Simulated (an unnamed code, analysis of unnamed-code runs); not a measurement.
## The vacancy V_C (C site 2) in SiC (P6_3mc) at charge +1

Wanted: the geometry of V_C (C site 2) at charge +1 in SiC (P6_3mc), and the states that it brings. We take a cell of 256 host atoms with 1 C taken out.

Calculated with the unnamed code; plane-wave PAW DFT, PBE; relaxation and single points of a defect supercell at fixed charge in a uniform background.

**1. The structure**

The cell holds 255 atoms: 128 Si and 127 C. Its edges and angles: a = 12.377 Å, b = 12.377 Å, c = 20.258 Å, α = 90.0°, β = 90.0°, γ = 120.0°. It derives from SiC (space group P6_3mc). Nearest the centre at fractional (0.500, 0.500, 0.594): Si154 at 1.90 Å, Si170 at 1.90 Å, Si90 at 1.90 Å, Si164 at 1.90 Å, C104 at 3.09 Å, C168 at 3.09 Å, C88 at 3.09 Å, C109 at 3.09 Å. The cell carries charge +1.

Screening for the image-charge correction: ε∞ = (7.02, 7.02, 7.32), ε0 = (10.34, 10.34, 11.03), computed on the host (DFPT, PBE).

The cell's shortest repeat is 12.4 Å.

The run is spin-polarised, with the moment locked to 1 μB.

**2. Relaxing the atoms, PBE**

Each atom starts 0.05 Å or so off its site in a random direction: a symmetric start keeps its symmetry, and would miss off-centre moves and Jahn–Teller distortions. Forces are taken at the zone centre alone. The cell holds 1 electron fewer than the neutral one, with a uniform background that keeps it neutral on the whole. The electron count is odd, so at least one spin is unpaired; this run locks the moment at 1 μB.

qp1_M1.relax_smeared/input.yaml

```yaml
crystal:
  lattice:
    - [3.09413765, 3.0e-08, 0.0]
    - [-1.54706885, 2.67960179, 0.0]
    - [0.0, 0.0, 10.12919871]
  atoms:
    - { symbol: Si, position: [0.0, 0.0, 0.49984858] }
    - { symbol: Si, position: [0.33333333, 0.66666667, 0.24990381] }
    - { symbol: Si, position: [0.66666667, 0.33333333, 0.74990381] }
    - { symbol: Si, position: [0.0, 0.0, 0.99984858] }
    - { symbol: C, position: [0.0, 0.0, 0.18730338] }
    - { symbol: C, position: [0.0, 0.0, 0.68730338] }
    - { symbol: C, position: [0.33333333, 0.66666667, 0.43794423] }
    - { symbol: C, position: [0.66666667, 0.33333333, 0.93794423] }
  supercell: [4, 4, 2]
  defects: [{ vacancy: 172 }]
total_charge: 1
basis:
  ecutwfc: 420
  xc_grid: 2
hamiltonian:
  xc: pbe
kpoints:
  mp_grid: { grid: [1, 1, 1] }
magnetization:
  spin_polarized: true
  initial_magnetization: 1
  spin_locking: { lock_magnetization: hard }
scf:
  occupations: { method: fermi_dirac, width: 0.01 }
  max_iter: 80
output:
  forces: true
  charged_corrections:
    epsilon: [7.02, 7.02, 7.32]
    static_epsilon: [10.34, 10.34, 11.03]
relax:
  f_tol: 0.01
  max_steps: 80
  random_displacement: { amplitude: 0.05, seed: 3952 }
checkpoint:
  write: "../qp1_M1.relax_smeared.run"
  compress: false
  write_wavefunctions: true
  write_every: 100000
```

On the command line:

```console
$ dft run input.yaml --threads 12 --pin off --max-ram 56524MiB --backend cuda --events-out ev --progress --plain --runs-dir out --max-vram 78GiB
```

Numbers of over 12 decimals in the logs are rounded to 6 here.

The program printed:

```text
Engine: dft, aarch64-unknown-linux-gnu
[...]
Pseudopotential: Si, paw, valence charge 4, recommended cutoff 420 eV (normal), Si.paw
Pseudopotential: C, paw, valence charge 4, recommended cutoff 420 eV (normal), C.paw
Functional definition: PBE
[...]
Crystal: 255 atoms, lattice volume = 2687.416 Å³
Basis set: ecut = 420 eV, 52633 PW (Γ), exchange–correlation on 180×180×288 points (8 copies of the dense FFT grid, shifted against one another)
Bands: 765, of which v1, the nominal top of the filled ones, is band 510 counted from 1 (509 counted from 0)
[...]
k-points: 1
[...]
Functional: x = pbe(κ = 0.804, μ = 0.219515), c = pbe(β = 0.066725)
[...]
SCF 1 converged in 15 iterations: F = -113296.314816 eV  dr2 = 7.11e-8
[...]
relax step   1: F+E_penalty+E_count = -113296.31481587 eV  Δ(F+E_penalty+E_count) = +0.000e0 eV  max|allowed force component| = 2.556e0 eV/Å  Δτ_max = 0.0000 Å  (15 SCF iters, dr2 threshold 2.50e-6 eV [...]
[...]
preconditioner: auto → Resta (q_TF=auto, 2.321 Å⁻¹)  ε∞=4.8  [insulator: Δε(μ)=0.413 eV  Ē_g=11.756 eV  σ=0.010 eV  W_gap=1.00  n_scr=572 (ndim 8)  ℏωp=22.9 eV  f_vac=0.000  D(μ)=0.00/eV (n_scr^D=0)   [...]
spin=Collinear: Resta preconditioning applied to the charge; magnetization (m = ρ↑ − ρ↓) channel mixes plain (no charge-response kernel on spin).
[...]
SCF 2 converged in 6 iterations: F = -113302.290059 eV  dr2 = 9.32e-6
[...]
relax step   3: F+E_penalty+E_count = -113304.24527938 eV  Δ(F+E_penalty+E_count) = -1.955e0 eV  max|allowed force component| = 9.506e-2 eV/Å  Δτ_max = 0.0474 Å  (5 SCF iters, dr2 threshold 1.00e-4 eV [...]
[...]
SCF 9 converged in 6 iterations: F = -113304.257410 eV  dr2 = 2.83e-9
[...]
SCF 10 converged in 6 iterations: F = -113304.257485 eV  dr2 = 1.03e-9
[...]
SCF converged after 6 iterations
[...]
```

The job ended after 23 s (1 × NVIDIA GB200 with 12 threads of Arm Neoverse V2, shared host; peak memory 3.3 GiB; 75 s of CPU time).

Step by step:

| step | energy less that of the first step (eV) | largest force component (eV/Å) |
| --- | --- | --- |
| 1 | 0.0000 | 2.5564 |
| 5 | -7.9409 | 0.0418 |
| 9 | -7.9426 | 0.0116 |
| 10 | -7.9427 | 0.0030 |

Relaxation step 9 was tried and not accepted.

The atoms that moved most (Å, from the sites as typed, ahead of the random displacement, the mean shift of all atoms taken out):

| atom | dx | dy | dz | length |
| --- | --- | --- | --- | --- |
| Si164 | 0.000 | 0.096 | -0.074 | 0.122 |
| Si154 | 0.008 | -0.054 | 0.076 | 0.094 |
| Si90 | -0.008 | -0.054 | 0.076 | 0.093 |
| C88 | 0.000 | 0.048 | 0.033 | 0.058 |
| Si170 | 0.000 | 0.018 | -0.053 | 0.056 |
| C174 | 0.000 | -0.035 | -0.044 | 0.056 |
| C104 | -0.025 | 0.030 | -0.031 | 0.049 |
| C168 | 0.025 | 0.030 | -0.031 | 0.049 |

The largest force component ends at 0.0030 eV/Å, within the tolerance of 0.01 eV/Å. The energy fell by 7.94 eV, counted from the randomly displaced start.

Neighbours of the ideal centre at the end:

| atom | distance (Å) |
| --- | --- |
| Si170 | 1.896 |
| Si90 | 1.952 |
| Si154 | 1.954 |
| Si164 | 1.977 |
| C88 | 3.040 |
| C109 | 3.046 |
| C174 | 3.047 |
| C236 | 3.049 |
| C188 | 3.088 |
| C252 | 3.089 |
| C93 | 3.092 |
| C157 | 3.094 |

**3. Single point on the relaxed structure**

Defect states can disperse in a cell of this size, so the energy is taken again at a 2×2×2 shifted mesh, on the relaxed structure. This run also reports how far each state near the gap is spread, and the spin density at the nuclei.

The sampling is now a 2×2×2 shifted mesh.

qp1_M1.point/input.yaml

```yaml
crystal:
  checkpoint: "../qp1_M1.relax_smeared.run"
  host: checkpoint
total_charge: 1
basis:
  ecutwfc: 420
  xc_grid: 2
hamiltonian:
  xc: pbe
kpoints:
  mp_grid: { grid: [2, 2, 2], shift: [0.5, 0.5, 0.5] }
magnetization:
  spin_polarized: true
  initial_magnetization: 1
  spin_locking: { lock_magnetization: hard }
scf:
  occupations: { method: fermi_dirac, width: 0.01 }
  max_iter: 80
output:
  forces: true
  eigenvalues: true
  charged_corrections:
    epsilon: [7.02, 7.02, 7.32]
    static_epsilon: [10.34, 10.34, 11.03]
    defect_position: [0.5, 0.5, 0.593652]
  eigenstates: { localisation: true }
  populations: true
  efg: {}
  band_densities: [{ bands: [v1, v1] }, { bands: [c1, c1] }]
  write_density: true
  write_potential: true
  volumetric_format: npy
checkpoint:
  read: "../qp1_M1.relax_smeared.run"
  write: "../qp1_M1.point.run"
  compress: false
  write_wavefunctions: false
  write_every: 100000
```

The program printed:

```text
Warning: at least one further symmetry operation maps every atom of the structure, as the run holds it, onto an atom to within 3.31e-5 (fractional), and is not used: no operation is sought that the at [...]
crystal.checkpoint: the structure is that of <dir>, a `relax` run, at its step 10: its result, under pbe at a charge of 1 e; 255 atoms read, 0 with a starting moment; crystal.structure_sha256 for this [...]
[...]
Crystal: 255 atoms, lattice volume = 2687.416 Å³
Basis set: ecut = 420 eV, 52633 PW (Γ), exchange–correlation on 180×180×288 points (8 copies of the dense FFT grid, shifted against one another)
[...]
SCF iter   1: F=—  HF=-113312.091149 eV  |F-HF|=—  |Δ(HF+E_count)|=         —  Δρ=1.34e-3 (↑1.34e-3 ↓1.23e-3)  dr2=1.88e-1  dr2_m=2.32e-3  M=1.000 μB ∫|m|=1.097 μB  β_m=0.30  ethr=1.74e-5  ⟨swp⟩=13.4  [...]
[...]
SCF 1 converged in 9 iterations: F = -113312.050812 eV  dr2 = 1.87e-9
[...]
SCF converged after 9 iterations
[...]
spilling = 0.009682 (of n_electrons = 1019.000000)
--- Band densities, each state counted as filled ---
[...]
```

Wall time 57 s (1 × NVIDIA GB200 with 12 threads); peak memory 9.6 GiB.

Under PBE at a 2×2×2 shifted mesh the largest force component on this structure is 0.21 eV/Å, so it isn't at rest in these settings.

States next to the filling edge at the first k-point, on the run's own zero (eigenstates.tsv). The participation number counts the atoms that a state is spread over, of 255; bands count from 0.

| spin | band | energy (eV) | occupation | participation | largest share on | share |
| --- | --- | --- | --- | --- | --- | --- |
| down | 503 | 8.929 | 1.00 | 127.0 | C37 | 0.02 |
| down | 504 | 8.953 | 1.00 | 148.1 | C255 | 0.02 |
| down | 505 | 8.976 | 1.00 | 167.3 | C134 | 0.01 |
| down | 506 | 8.992 | 1.00 | 165.4 | C214 | 0.01 |
| down | 507 | 9.105 | 1.00 | 177.5 | C55 | 0.01 |
| down | 508 | 9.156 | 1.00 | 127.3 | C5 | 0.01 |
| down | 509 | 10.980 | 0.00 | 13.6 | Si90 | 0.17 |
| down | 510 | 11.229 | 0.00 | 13.8 | Si154 | 0.18 |
| down | 511 | 11.315 | 0.00 | 14.5 | Si170 | 0.16 |
| down | 512 | 12.116 | 0.00 | 225.3 | Si154 | 0.01 |
| down | 513 | 12.142 | 0.00 | 229.5 | Si10 | 0.01 |
| up | 504 | 8.949 | 1.00 | 145.4 | C255 | 0.02 |
| up | 505 | 8.974 | 1.00 | 167.7 | C134 | 0.01 |
| up | 506 | 8.990 | 1.00 | 165.1 | C214 | 0.01 |
| up | 507 | 9.102 | 1.00 | 176.1 | C55 | 0.01 |
| up | 508 | 9.155 | 1.00 | 126.7 | C5 | 0.01 |
| up | 509 | 10.511 | 1.00 | 14.2 | Si164 | 0.15 |
| up | 510 | 11.066 | 0.00 | 14.6 | Si90 | 0.15 |
| up | 511 | 11.183 | 0.00 | 14.4 | Si170 | 0.17 |
| up | 512 | 12.105 | 0.00 | 222.5 | Si154 | 0.01 |
| up | 513 | 12.137 | 0.00 | 228.7 | Si10 | 0.01 |
| up | 514 | 12.254 | 0.00 | 180.4 | Si154 | 0.01 |

Under PBE at the first k-point of a 2×2×2 shifted mesh, the highest filled state is spin up, spread over 14 of 255 atoms, and the lowest empty one, 0.47 eV above it, is spin down, spread over 14 of 255 atoms.

The largest moments in the atoms' spheres: Si164 0.05, Si90 0.03, Si154 0.03, C168 0.02, C104 0.02, C95 0.02 μB.

Isotropic hyperfine couplings from the contact spin densities (Fermi contact term with core polarisation, no dipolar part), the largest:

| atom | isotope | distance from the centre (Å) | contact spin density (e/Å³) | A (MHz) |
| --- | --- | --- | --- | --- |
| Si164 | 29Si | 1.98 | 1.44 | -189.7 |
| Si90 | 29Si | 1.95 | 0.881 | -116.0 |
| Si154 | 29Si | 1.95 | 0.839 | -110.5 |
| Si170 | 29Si | 1.90 | 0.425 | -56.0 |
| C168 | 13C | 3.14 | 0.128 | 21.3 |
| C104 | 13C | 3.14 | 0.127 | 21.1 |
| C95 | 13C | 3.14 | 0.102 | 17.0 |
| C159 | 13C | 3.15 | 0.101 | 16.9 |
| Si169 | 29Si | 3.18 | 0.122 | -16.1 |
| Si10 | 29Si | 4.78 | 0.117 | -15.4 |

**4. Outcome**

```json
{
 "charge": "+1",
 "total moment": "1.00 μB, locked in the input",
 "energy gained in the first finished relaxation of this state as set up": "7.94 eV, from the randomly displaced start",
 "largest displacement from the ideal sites": "0.12 Å",
 "atoms nearest to the centre": "Si 1.90, Si 1.95, Si 1.95, Si 1.98, C 3.04, C 3.05, C 3.05, C 3.05, C 3.09, C 3.09, C 3.09, C 3.09 Å",
 "correction by place-levels, image charge and alignment (PBE)": "0.08 eV",
 "highest filled state at the first k-point": "spin up, spread over 14 of 255 atoms",
 "lowest empty state at the first k-point": "0.47 eV above it, spin down, spread over 14 of 255 atoms"
}
```

At charge +1 the cell relaxes by 7.94 eV from its start (a figure that depends in part on that start) in its first finished relaxation; after the last one (PBE) atoms stand up to 0.12 Å from the ideal sites; at the first k-point the highest filled state is spread over 14 of 255 atoms and the lowest empty one lies 0.47 eV above it. place-levels (PBE) holds charge +1 at 1 μB, and puts (+1/0) at 1.15 eV above the valence top, with a gap of 2.23 eV. The energy fell by 7.943 eV from the randomly displaced start; against the sites as typed, Si164 ends farthest off, by 0.12 Å, once the mean shift is taken out. Against a neutral run at the same places, place-levels reads the difference in charge as narrow (1.71 Å where it is widest against the cell, wide from 1.86 Å); the carrier so read can be that of either run. Limits: PBE makes the gap too small and tends to spread out bound carriers; force components of up to 0.21 eV/Å remain in a run at the final settings.

[Logs are printed without paths, hosts, clocks, repeated set-up lines and the standing remarks that a program may print on its own settings, such as how far it seeks lower states.]

[Hosts, paths, dates, database ids (printed as entryN), source tags and the programs' standing remarks are cut or masked in the printed files.]

[A defect's name tells the site on which it was built; relaxed atoms can leave that site.]

[For some hosts the program warned that the k-mesh of the response run may be too coarse for force constants and the static dielectric constant; such warnings are not shown here.]
